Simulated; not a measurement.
# Al_N in AlN (P6_3mc), charge −2, part 2 of 2

How does the lattice of AlN (P6_3mc) respond to Al_N at charge −2, and which states lie at the filling edge? The model is a cell of 72 host atoms with 1 N taken out and 1 Al put in.

Plane-wave PAW DFT, r2SCAN; relaxation and single points of a defect supercell at fixed charge in a uniform background.

So far: The starting structure; Relaxation, r2SCAN.

## 3. Single point on the relaxed structure

Level of this step: plane-wave PAW DFT, r2SCAN; single point of a charged defect supercell on the structure relaxed with r2SCAN; PAW set soft_1.

The relaxed structure is kept and the sampling changed to a 2×2×2 shifted mesh. This run also reports how far each state near the gap is spread.

The sampling is now a 2×2×2 shifted mesh.

The input, qm2.point/input.yaml:

```yaml
crystal:
  checkpoint: "../qm2.relax.run"
  host: checkpoint
total_charge: -2
basis:
  ecutwfc: 500
  xc_grid: 2
hamiltonian:
  xc: r2scan
  pseudopotentials: { kind: paw, paw: { folder: soft_1 } }
kpoints:
  mp_grid: { grid: [2, 2, 2], shift: [0.5, 0.5, 0.5] }
scf:
  occupations: { method: fermi_dirac, width: 0.01 }
  max_iter: 80
output:
  forces: true
  eigenvalues: true
  charged_corrections:
    epsilon: [4.49, 4.49, 4.72]
    static_epsilon: [8.15, 8.15, 9.65]
    defect_position: [0.555556, 0.444444, 0.440398]
  eigenstates: { localisation: true }
  populations: true
checkpoint:
  read: "../qm2.relax.run"
  write: "../qm2.point.run"
  compress: false
  write_wavefunctions: false
  write_every: 100000
```

Run with:

```
$ dft run input.yaml --threads 4 --pin off --max-ram 7536MiB --backend cpu --events-out ev --progress --plain --runs-dir out
```

Numbers of over 12 decimals in the logs are rounded to 6 here.

Output:

```text
[...]
crystal.checkpoint: the structure is that of <dir>, a `relax` run, at its step 16: its result, under r2scan at a charge of -2 e; 72 atoms read, 0 with a starting moment; crystal.structure_sha256 for this input is
[...]
Crystal: 72 atoms, lattice volume = 748.907 Å³
Basis set: ecut = 500 eV, 18913 PW (Γ), exchange–correlation on 144×144×150 points (8 copies of the dense FFT grid, shifted against one another)
Bands: 216, of which v1, the nominal top of the filled ones, is band 144 counted from 1 (143 counted from 0)
Symmetry: 1 space group operations
[...]
k-points: 4 of 8 (time reversal used)
[...]
Stability of the state it starts from, as read at its close in the unpolarized treatment: not read negative (Ritz values of 1 − χ₀K, real part plus size of imaginary part, from 0.96 to 1.6, by its mixing steps under no symmetry)
[...]
SCF iter   7: F=-33547.955340 eV  HF=-33547.955340 eV  |F-HF|=2.63e-9  |Δ(HF+E_count)|=   1.08e-9  Δρ=9.85e-7  dr2=5.81e-9  dr2_τ=4.31e-10  ethr=3.47e-11  ⟨swp⟩=9.2  Hψ=3266  notcnv=0
SCF 1 converged in 7 iterations: F = -33547.955340 eV  dr2 = 5.81e-9
[...]
SCF converged after 7 iterations
Free energy (F): -33547.955340 eV
[...]
Internal energy: -33547.955340 eV  (E = F + TS)
E sigma→0 (E₀):  -33547.955340 eV
Fermi energy:    11.343221 eV
[...]
--- Forces (eV/Å), atoms counted from 1 ---
  atom   1  Al     0.02407165    -0.02355265    -0.04066459
  atom   2  Al    -0.05369070     0.03257704    -0.01237533
  atom   3  N      0.06687829    -0.12926723     0.02354253
  [... 22 atoms left out ...]
  atom  26  Al    -0.04326932     0.03578108    -0.00317148
  atom  27  N      0.04461501    -0.01429552     0.01910780
  [... 5 atoms left out ...]
  atom  33  Al     0.01939315    -0.01288949    -0.02198292
  atom  34  Al     0.00591347     0.00115972    -0.01353814
  atom  35  Al     0.02019702    -0.00456961     0.08071732
  [... 1 atom left out ...]
  atom  37  Al     0.03406459    -0.01768463    -0.05055672
  [... 20 atoms left out ...]
  atom  58  Al    -0.05311110     0.01297996    -0.00274608
  atom  59  N      0.02853663    -0.03375675     0.02883570
  [... 7 atoms left out ...]
  atom  67  N      0.14035015     0.00619135     0.02744374
  [... 5 atoms left out ...]
  max |Σ_I F_I| component: 1.02e-2 eV/Å
[...]
F Makov-Payne    = n/a  (the rows are of the electrons' constant alone; dft place-levels tells what screens the charge)
[...]
--- Band table (eV) ---
[...]
[... further k-points left out ...]
--- Löwdin populations: 72 sites ---
  site symbol       q [e]
     0     Al      1.8646
     1     Al      1.8565
     2      N      6.0875
  [... 22 atoms left out ...]
    25     Al      2.1812
    26      N      6.0873
  [... 5 atoms left out ...]
    32     Al      2.0696
    33     Al      2.1826
    34     Al      3.7347
  [... 1 atom left out ...]
    36     Al      2.0452
  [... 20 atoms left out ...]
    57     Al      2.1812
    58      N      6.0873
  [... 7 atoms left out ...]
    66      N      6.0876
  [... 5 atoms left out ...]
  spilling = 0.009005 (of n_electrons = 288.000000)
```

The job ended after 75 s (4 threads of Arm Neoverse V1, shared host; peak memory 3.9 GiB).

In the SCF lines HF is the Harris–Foulkes energy and dr2 the Hartree energy of the density residual, in eV; the loop may stop once dr2 is under the threshold and the program's other checks hold. Hψ counts applications of the Hamiltonian.

Under r2SCAN at a 2×2×2 shifted mesh the largest force component on this structure is 0.14 eV/Å, so it isn't at rest in these settings.

States next to the filling edge at the first k-point, on the run's own zero (eigenstates.tsv). The participation number counts the atoms that a state is spread over, of 72; bands count from 0.

```
spin  band  energy (eV)  occupation  participation  largest share on  share
both   138        6.659        2.00           18.5               N36   0.15
both   139        6.796        2.00           21.1              Al35   0.16
both   140        7.127        2.00            6.2               N39   0.37
both   141        9.675        2.00            8.0              Al35   0.30
both   142        9.900        2.00            7.8              Al35   0.29
both   143       10.076        2.00            7.8              Al35   0.28
both   144       12.642        0.00           45.9              Al34   0.05
both   145       12.711        0.00           50.8              Al35   0.06
both   146       12.929        0.00           49.2              Al58   0.06
both   147       13.044        0.00           62.5              Al34   0.03
both   148       13.086        0.00           59.4              Al53   0.04
```

Under r2SCAN at the first k-point of a 2×2×2 shifted mesh, the highest filled state is spread over 8 of 72 atoms, and the lowest empty one, 2.57 eV above it, is spread over 46 of 72 atoms.

Löwdin populations of the atoms near the centre, and their excess over far atoms of the same element, which can also hold differences between inequivalent host sites (the log counts sites from 0):

```
atom  distance from the centre (Å)  electrons  excess
Al35                          0.24      3.735   1.858
Al26                          2.14      2.181   0.305
Al58                          2.15      2.181   0.304
Al34                          2.16      2.183   0.306
Al37                          2.27      2.045   0.169
Al33                          2.58      2.070   0.193
 N27                          3.19      6.087   0.001
  N3                          3.19      6.087   0.002
```

From the caveats of place-levels on the r2SCAN run of this state at a 2×2×2 shifted mesh, each cut to its opening words:

- charge −2: it parts from the run that its charge is read beside by 2 carriers, of which the mean alone is read, by its potential at epsilon [4.49, 4.49, 4.72], taken for [...]
- charge −2: its alignment with the host at atomic sites is doubtful: the mean over the far sites moves by +0.1157 eV from their farther parts to their nearer, more than [...]
- charge −2: its displacements don't fall off away from the defect: farther atoms stand 0.043 Å off the host's places

## 4. Summary of results

```
charge                                                                 : −2
total moment                                                           : none, the run has no spin polarisation
energy gained in the first finished relaxation of this state as set up : 8.13 eV, from the randomly displaced start
largest displacement from the ideal sites                              : 0.81 Å
neighbours of Al35                                                     : Al 2.24, Al 2.24, Al 2.24, Al 2.34, Al 2.51, N 3.08, N 3.08, N 3.09 Å
correction by place-levels, image charge and alignment (r2SCAN)        : 0.72 eV
move of Al35 off its site                                              : 0.24 Å
highest filled state at the first k-point                              : spread over 8 of 72 atoms
lowest empty state at the first k-point                                : 2.57 eV above it, spread over 46 of 72 atoms
```

What this shows: At charge −2 the cell relaxes by 8.13 eV from its start (a figure that depends in part on that start) in its first finished relaxation; after the last one (r2SCAN) atoms stand up to 0.81 Å from the ideal sites; at the first k-point the highest filled state is spread over 8 of 72 atoms and the lowest empty one lies 2.57 eV above it. place-levels (r2SCAN) holds charge −2 at 0 μB, and puts (−1/−2) at 3.99 eV above the valence top, with a gap of 4.88 eV. The energy fell by 8.130 eV from the randomly displaced start; against the sites as typed, Al37 ends farthest off, by 0.81 Å, once the mean shift is taken out. Against a neutral run at the same places, place-levels reads the difference in charge as narrow (1.25 Å where it is widest against the cell, wide from 1.40 Å); the carrier so read can be that of either run. Keep in mind: r2SCAN makes the gap too small and tends to spread out bound carriers; force components of up to 0.14 eV/Å remain in a run at the final settings.

[Logs are printed without paths, hosts, clocks, repeated set-up lines and the standing remarks that a program may print on its own settings, such as how far it seeks lower states.]

[Hosts, paths, dates, database ids (printed as entryN), source tags and the programs' standing remarks are cut or masked in the printed files.]

[A defect's name tells the site on which it was built; relaxed atoms can leave that site.]

[For some hosts the program warned that the k-mesh of the response run may be too coarse for force constants and the static dielectric constant; such warnings are not shown here.]
